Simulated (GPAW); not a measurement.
# SnS (puckered monolayer (GeS type)): G0W0 with GPAW, start to end

Wanted: ground state, empty states, screening and self-energy for SnS (puckered monolayer (GeS type)).

Calculated with GPAW 26.7.0; LDA and many-body steps on it, plane waves.

**What was measured.**

- Gap 1.95 eV: optical gap from PL emission peak; micro-photoluminescence, 543 nm excitation; 300 K; monolayer (liquid-exfoliated sheets drop-cast on SiO2) on SiO2 (“Liquid Phase Isolation of SnS Monolayers with Enhanced Optoelectronic Properties”, 2022, pmc:9951343).

**1. The structure**

The cell holds 4 atoms: 2 Sn and 2 S. Cell: a = 4.371 Å, b = 3.642 Å, c = 13.400 Å, α = 90.0°, β = 90.0°, γ = 90.0°. Vacuum lies along c.

The start is a generated structure, not a measured one.

**2. Relaxation**

This step: GPAW 26.7.0; DFT, LDA, plane waves, PAW.

Gaps follow bond lengths, so the structure is brought to rest first.

File run.py:

```python
import json
import numpy as np
from gpaw.mpi import world
from ase import Atoms
from ase.constraints import FixSymmetry
from ase.filters import FrechetCellFilter
from ase.optimize import BFGS
from gpaw import GPAW, PW, FermiDirac

atoms = Atoms(['Sn', 'S', 'Sn', 'S'],
    cell=[[4.3709538600, 0.0000000000, 0.0000000000],
      [0.0000000000, 3.6424615500, 0.0000000000],
      [0.0000000000, 0.0000000000, 13.4000000000]],
    scaled_positions=[[0.1000000000, 0.0000000000, 0.5906084963],
      [0.5000000000, 0.5000000000, 0.5761111368],
      [0.6000000000, 0.5000000000, 0.4093915037],
      [0.0000000000, 0.0000000000, 0.4238888632]],
    pbc=(True, True, False))
atoms.set_constraint(FixSymmetry(atoms))
atoms.calc = GPAW(mode=PW(550),
    xc='LDA',
    kpts={'size': (6, 8, 1), 'gamma': True},
    occupations=FermiDirac(0.02),
    convergence={'density': 1e-5},
    txt='relax.txt')
steps = []
opt = BFGS(FrechetCellFilter(atoms, mask=[1, 1, 0, 0, 0, 1]), logfile='bfgs.log')
opt.attach(lambda: steps.append([atoms.get_potential_energy(), atoms.cell[:], atoms.positions.copy(), atoms.get_forces()]))
converged = opt.run(fmax=0.03, steps=50)
res = {'converged': bool(converged), 'steps': steps, 'cell': atoms.cell[:], 'frac': atoms.get_scaled_positions()}

if world.rank == 0:
    with open('result.json', 'w') as f:
        json.dump(res, f, default=lambda x: x.tolist())
```

The run is started by

```sh
> mpirun -n 4 gpaw python run.py
```

Numbers of over 12 decimals in the logs are rounded to 6 here.

What it wrote:

```text
Step     Time          Energy          fmax
BFGS:    0       -19.209325        3.398305
BFGS:    1       -19.682612        2.083841
BFGS:    2       -20.046394        0.664425
[...]
BFGS:   19       -20.191998        0.067298
BFGS:   20       -20.192570        0.015229
```

The job ended after 5.5 min (4 MPI ranks of Arm Neoverse V1, shared host; peak memory 1.3 GiB; 22 min of CPU time).

Relaxation path:

```tsv
step	energy less that of the first step (eV)	largest force (eV/Å)
1	0.0000	3.3983
2	-0.4733	2.0836
3	-0.8371	0.6638
4	-0.8909	0.1908
5	-0.8984	0.0957
6	-0.9015	0.1243
7	-0.9097	0.1643
8	-0.9217	0.1734
9	-0.9356	0.1465
10	-0.9441	0.0411
11	-0.9478	0.1072
12	-0.9511	0.1417
13	-0.9569	0.1860
14	-0.9625	0.1852
15	-0.9660	0.1559
16	-0.9680	0.1478
17	-0.9705	0.1444
18	-0.9741	0.1518
19	-0.9791	0.1362
20	-0.9827	0.0675
21	-0.9832	0.0154
```

The atoms that moved most (Å):

```tsv
atom	dx	dy	dz	length
Sn1	-0.127	0.000	0.242	0.273
Sn3	-0.127	0.000	-0.242	0.273
S4	0.127	0.000	-0.058	0.139
S2	0.127	0.000	0.058	0.139
```

Final coordinates:

```xyz
4
Lattice="4.0237 0.0000 0.0000 0.0000 3.9775 0.0000 0.0000 0.0000 13.4000" Properties=species:S:1:pos:R:3
Sn    0.2757    0.0000    8.1564
S     2.1384    1.9888    7.7783
Sn    2.2876    1.9888    5.2436
S     0.1266    0.0000    5.6217
```

**3. Ground state**

The ground-state density comes first.

File run.py:

```python
import json
import numpy as np
from gpaw.mpi import world
from ase import Atoms
from gpaw import GPAW, PW, FermiDirac

atoms = Atoms(['Sn', 'S', 'Sn', 'S'],
    cell=[[4.0237193225, 0.0000000000, 0.0000000000],
      [0.0000000000, 3.9775485263, 0.0000000000],
      [0.0000000000, 0.0000000000, 13.4000000000]],
    scaled_positions=[[0.0685198236, 0.0000000000, 0.6086853324],
      [0.5314552549, 0.5000000000, 0.5804678746],
      [0.5685198236, 0.5000000000, 0.3913146676],
      [0.0314552549, 0.0000000000, 0.4195321254]],
    pbc=(True, True, False))
calc = GPAW(mode=PW(450),
    xc='LDA',
    kpts={'size': (8, 8, 1), 'gamma': True},
    occupations=FermiDirac(0.001),
    nbands=-8,
    convergence={'density': 1e-6, 'bands': -3},
    maxiter=100,
    txt='gs.txt')
atoms.calc = calc
res = {'energy': atoms.get_potential_energy()}
kpts = calc.get_ibz_k_points()
res['kpts'] = kpts
res['eigenvalues'] = [calc.get_eigenvalues(kpt=k) for k in range(len(kpts))]
res['n_electrons'] = calc.get_number_of_electrons()
calc.write('gs.gpw')

if world.rank == 0:
    with open('result.json', 'w') as f:
        json.dump(res, f, default=lambda x: x.tolist())
```

The run is started by

```sh
> mpirun -n 4 gpaw python run.py
```

What it wrote:

```text
__  _  _
 | _ |_)|_||  |
 |__||  | ||/\| - 26.7.0

Input parameters:
  mode=PW(ecut=450.000000),
  convergence={'density': 1e-06, 'bands': -3},
  kpts=MonkhorstPack(size=(8, 8, 1), gamma=True),
  maxiter=100,
  nbands=-8,
  occupations=Occupations(name='fermi-dirac', width=0.001, fixmagmom=False),
  xc=XC(name='LDA')
  [... matrices ...]
Diagonalizing LCAO Hamiltonian
Converting LCAO to pw mode
   .---------.
  /|         |
 * |         |
 | |         |
 | |         |
 | |         |
 | |         |
 | |         |
 |Sn   S     |
 | |         |
 | |         |
 S |    Sn   |
 | |         |
 | |         |
 | |         |
 | |         |
 | .---------.
 |/         /
 *---------*

Atoms  # Å, Bohr magnetons
|   | symbol |        x |        y |        z |    initial magnetic moments |
| 0 |     Sn | 0.275705 | 0.000000 | 8.156383 | ( 0.0000,  0.0000,  0.0000) |
| 1 |      S | 2.138427 | 1.988774 | 7.778270 | ( 0.0000,  0.0000,  0.0000) |
| 2 |     Sn | 2.287564 | 1.988774 | 5.243617 | ( 0.0000,  0.0000,  0.0000) |
| 3 |      S | 0.126567 | 0.000000 | 5.621730 | ( 0.0000,  0.0000,  0.0000) |

Unit cell  # Å
| periodic |        x |        y |         z |   lengths |    angles |
|      yes | 4.023719 | 0.000000 |  0.000000 |  4.023719 | 90.000000 |
|      yes | 0.000000 | 3.977549 |  0.000000 |  3.977549 | 90.000000 |
|       no | 0.000000 | 0.000000 | 13.400000 | 13.400000 | 90.000000 |

Number of symmetries: 2
Symmetry operations  # r_c * U_cc + t_c -> r_c
|   | kind |            matrix            |
| 0 |  E   |  1, 0, 0,  0, 1, 0,  0, 0, 1 |
| 1 |  σ   |  1, 0, 0,  0,-1, 0,  0, 0, 1 |

BZ-sampling:
  Number of BZ points: 64
  Number of IBZ points: 25

  Monkhorst-Pack size: [8, 8, 1]
  Monkhorst-Pack shift: [0.0625, 0.0625, 0.0]

K-points  # in reciprocal-cell coordinates
|     |                                coordinates |     weight |
|   0 | (  0.00000000,   0.00000000,   0.00000000) | 0.01562500 |
|   1 | (  0.00000000,   0.12500000,   0.00000000) | 0.03125000 |
|   2 | (  0.00000000,   0.25000000,   0.00000000) | 0.03125000 |
|   3 | (  0.00000000,   0.37500000,   0.00000000) | 0.03125000 |
|   4 | (  0.00000000,   0.50000000,   0.00000000) | 0.01562500 |
|   5 | (  0.12500000,   0.00000000,   0.00000000) | 0.03125000 |
|   6 | (  0.12500000,   0.12500000,   0.00000000) | 0.06250000 |
|   7 | (  0.12500000,   0.25000000,   0.00000000) | 0.06250000 |
|   8 | (  0.12500000,   0.37500000,   0.00000000) | 0.06250000 |
|   9 | (  0.12500000,   0.50000000,   0.00000000) | 0.03125000 |
| ... |                                            |            |
|  24 | (  0.50000000,   0.50000000,   0.00000000) | 0.01562500 |

Plane wave coefficients: 4676
Cutoff: 450.000000 eV

Spin-components: 1 (collinear spins)
Bands:           28
Projectors:      22
Spin-degeneracy: 2
Datatype:        complex128

  Storage: CPU
  Wave functions: 51_464_000 bytes (12_866_000 per core)
  Projectors: 44_112_000 bytes (11_028_000 per core)
  [... matrices ...]
Parallelization:
  kpt:    4
  domain: 1
  band:   1

Density:
  Valence electrons: 40.0
  Components: 1
  Grid points: [20 20 70]
  Charge: 0.0  # |e|

Potential:
  Grid points: [20 20 70]

species:
  Sn:
    name:    Tin
    Z:       50.0
    valence: 14
    core:    36
    charge:  0.0  # [|e|]
    compensation charges:
      type: gauss
      rc: 0.38  # [Å]
      lmax: 2
    cutoffs:
      filter: 2.23  # [Å]
      core: 2.35  # [Å]
    projectors
    | kind |    occ | energy [eV] | rcut [Å] |
    |   5s |  2.000 |     -10.799 |    1.201 |
    |   5p |  2.000 |      -3.869 |    1.270 |
    |   4d | 10.000 |     -25.910 |    1.185 |
    |    s |        |      16.413 |    1.201 |
    |    p |        |      23.342 |    1.270 |
    |    d |        |       1.302 |    1.185 |

    Using partial waves for Sn as LCAO basis

  S:
    name:    Sulfur
    Z:       16.0
    valence: 6
    core:    10
    charge:  0.0  # [|e|]
    compensation charges:
      type: gauss
      rc: 0.24  # [Å]
      lmax: 2
    cutoffs:
      filter: 1.77  # [Å]
      core: 1.66  # [Å]
    projectors
    | kind |    occ | energy [eV] | rcut [Å] |
    |   3s |  2.000 |     -17.278 |    0.974 |
    |   3p |  4.000 |      -7.106 |    0.979 |
    |    s |        |       9.933 |    0.974 |
    |    p |        |      20.105 |    0.979 |
    |    d |        |       0.000 |    0.900 |

    Using partial waves for S as LCAO basis

Reference energy: -357380.341509  # eV

eigensolver:
  PPCG
  Converge bands: -3
  niter=2

density mixing:
  MSR1-Mixer
  Pratt-step length: 0.05
  Maximum mixing coefficient: 0.75
  Old densities: 10
  SVD Regularization: 0.005
  Good broyden scale: 1.0
  Trust region scale: 1.0
  Backstep threshold: 4.0
  History deletion threshold: 6.0
  Fourier metric: weight=20.0, sigma=0.015

occupation numbers:
  Fermi-Dirac:
    width: 0.0010  # eV

poisson solver:
  ecut: 3600.000000  # eV

xc functional:
  name: None

Initialization done in: 1.099 s

convergence criteria:
- Maximum integral of absolute [dens]ity change: 1e-06 electrons / valence electron
- Maximum [total energy] change in last 3 cyles: 0.0005 eV / valence electron
- Maximum integral of absolute [eigenst]ate change: 4e-08 eV^2 / valence electron
maximum number of iterations: 100

SCF iterations
|iter     |     time |      energy | eigst |  dens |
|iter:   1|  |  -20.727114 | +0.62 |       |
|iter:   2|  |  -20.596956 | -0.52 | -1.22 |
|iter:   3|  |  -20.116839 | -1.11 | -1.27 |
|iter:   4|  |  -20.104611 | -2.07 | -1.77 |
|iter:   5|  |  -20.100880c| -2.43 | -2.20 |
|iter:   6|  |  -20.100336c| -3.55 | -2.55 |
|iter:   7|  |  -20.100352c| -4.91 | -3.39 |
|iter:   8|  |  -20.100353c| -6.00 | -3.93 |
|iter:   9|  |  -20.100353c| -6.79 | -4.52 |
|iter:  10|  |  -20.100353c| -7.45c| -5.14 |
|iter:  11|  |  -20.100353c| -7.64c| -5.17 |
|iter:  12|  |  -20.100353c| -8.02c| -5.77 |
|iter:  13|  |  -20.100353c| -8.63c| -6.23c|

Converged in 13 steps
SCF loop duration: 14.208 s (1.093 s/step)
Energy contributions relative to reference atoms: (reference = -357380.341509)
  [... matrices ...]
Energy contributions:
  Kinetic:          25.237355
  Coulomb:         -25.263902
  Zero:              0.079288
  External:          0.000000
  Xc:              -20.153094
  Entropy:          -0.000000
  Spinorbit:         0.000000
  ----------------------------
  Free energy:     -20.100353
  Extrapolated:    -20.100353

dipole moment: (-20.332411, -26.320626, 0.000018)  # |e|*Ang

Fermi level: 0.326
Eigenvalues  # (at kpt = [0.000, 0.000, 0.000])
| band index |      eig [eV] | occ [0-2] |
|          0 |       -20.984 |     2.000 |
|        ... |               |           |
|         12 |        -6.667 |     2.000 |
|         13 |        -4.315 |     2.000 |
|         14 |        -4.072 |     2.000 |
|         15 |        -3.585 |     2.000 |
|         16 |        -3.546 |     2.000 |
|         17 |        -2.041 |     2.000 |
|         18 |        -2.031 |     2.000 |
|         19 |        -0.074 |     2.000 |
|         20 |         1.155 |     0.000 |
|         21 |         3.475 |     0.000 |
|         22 |         3.503 |     0.000 |
|         23 |         4.554 |     0.000 |
|         24 |         4.784 |     0.000 |
|         25 |         5.369 |     0.000 |
|         26 |         5.759 |     0.000 |
|         27 |         6.048 |     0.000 |

Gap: 1.167 eV
Transition (v -> c):
  (s=0, k=15, n=19, [0.38, 0.00, 0.00]) -> (s=0, k=0, n=20, [0.00, 0.00, 0.00])
Direct/indirect transitions are different
Direct gap: 1.228 eV
Transition at: (s=0, k=0, n=19, [0.00, 0.00, 0.00])
vacuum-level: 4.617  # V
# Writing to gs.gpw (mode='')
  [... matrices ...]
```

The job ended after 17 s (4 MPI ranks; peak memory 0.82 GiB; 68 s of CPU time).

Numbers from this step:

```
total energy               : -20.10 eV
gap                        : 1.167 eV
k of the valence top       : 0.375, 0, 0
k of the conduction bottom : 0, 0, 0
least direct gap           : 1.228 eV
```

The gap is indirect, with the least direct gap 0.06 eV higher.

**4. Empty states on the mesh, 6×6×1 mesh, 358 bands**

The sums over transitions need many empty states on a uniform mesh; this step solves for them.

File run.py:

```python
import json
import numpy as np
from gpaw.mpi import world
from gpaw import GPAW

calc = GPAW('gs.gpw').fixed_density(kpts={'size': (6, 6, 1), 'gamma': True},
    parallel={'domain': 1, 'band': 1},
    txt='nscf.txt')
calc.diagonalize_full_hamiltonian(nbands=358)
calc.write('full.gpw', mode='all')
res = {}
kpts = calc.get_ibz_k_points()
res['kpts'] = kpts
res['eigenvalues'] = [calc.get_eigenvalues(kpt=k) for k in range(len(kpts))]
res['n_electrons'] = calc.get_number_of_electrons()

if world.rank == 0:
    with open('result.json', 'w') as f:
        json.dump(res, f, default=lambda x: x.tolist())
```

The run is started by

```sh
> mpirun -n 4 gpaw python run.py
```

What it wrote:

```text
Diagonalizing LCAO Hamiltonian
Converting LCAO to pw mode
convergence criteria:
- Maximum integral of absolute [eigenst]ate change: 4e-08 eV^2 / valence electron
maximum number of iterations: 100

SCF iterations
|iter     |     time |      energy | eigst |  dens |
|iter:   1|  |             | +0.64 |       |
|iter:   2|  |             | -0.39 |       |
|iter:   3|  |             | -1.00 |       |
[...]
|iter:  10|  |             | -6.31 |       |
|iter:  11|  |             | -6.95 |       |
|iter:  12|  |             | -7.53c|       |
SCF steps: 12
  __  _  _
 | _ |_)|_||  |
 |__||  | ||/\| - 26.7.0

Input parameters:
  mode=PW(ecut=450.000000),
  convergence={'density': 1e-06, 'bands': -3},
  gpts=array([20, 20, 70]),
  kpts=MonkhorstPack(size=(6, 6, 1), gamma=True),
  maxiter=100,
  nbands=28,
  occupations=Occupations(name='fermi-dirac', width=0.001, fixmagmom=False),
  parallel={'domain': 1, 'band': 1},
  xc=XC(name='LDA')
Matrix size: 4638x4638
# Writing to full.gpw (mode='all')
  [... matrices ...]

timing:  # [seconds]
  Total: 396.007  # ━━━━━━━━━━━━━━━━━━━━━━━━━━━━━━━━━━━━━━━━━━━━━━━━━━━━━━━━━
```

Elapsed: 6.8 min, on 4 MPI ranks; peak memory 8 GiB; 27 min of CPU time.

This step gave:

* gap: 1.228 eV
* k of the valence top: 0, 0, 0
* k of the conduction bottom: 0, 0, 0
* least direct gap: 1.228 eV
* k points computed: 16
* lowest point of the top converged band, above the valence top: 75.2807 eV

On this mesh the gap is 1.228 eV. The earlier step found 1.167 eV, so this mesh misses an edge.

[end of part 1 of 2]

[Paths, hosts, dates, memory and timing lines, banners, echoed tables and standing remarks are left out of the program output.]

[Logs are printed without paths, hosts, clocks, repeated set-up lines and the standing remarks that a program may print on its own settings, such as how far it seeks lower states.]

[Runs of the session that timed out or met a known fault of the program may be left out.]

[Hosts, paths, dates, database ids (printed as entryN), source tags and the programs' standing remarks are cut or masked in the printed files.]
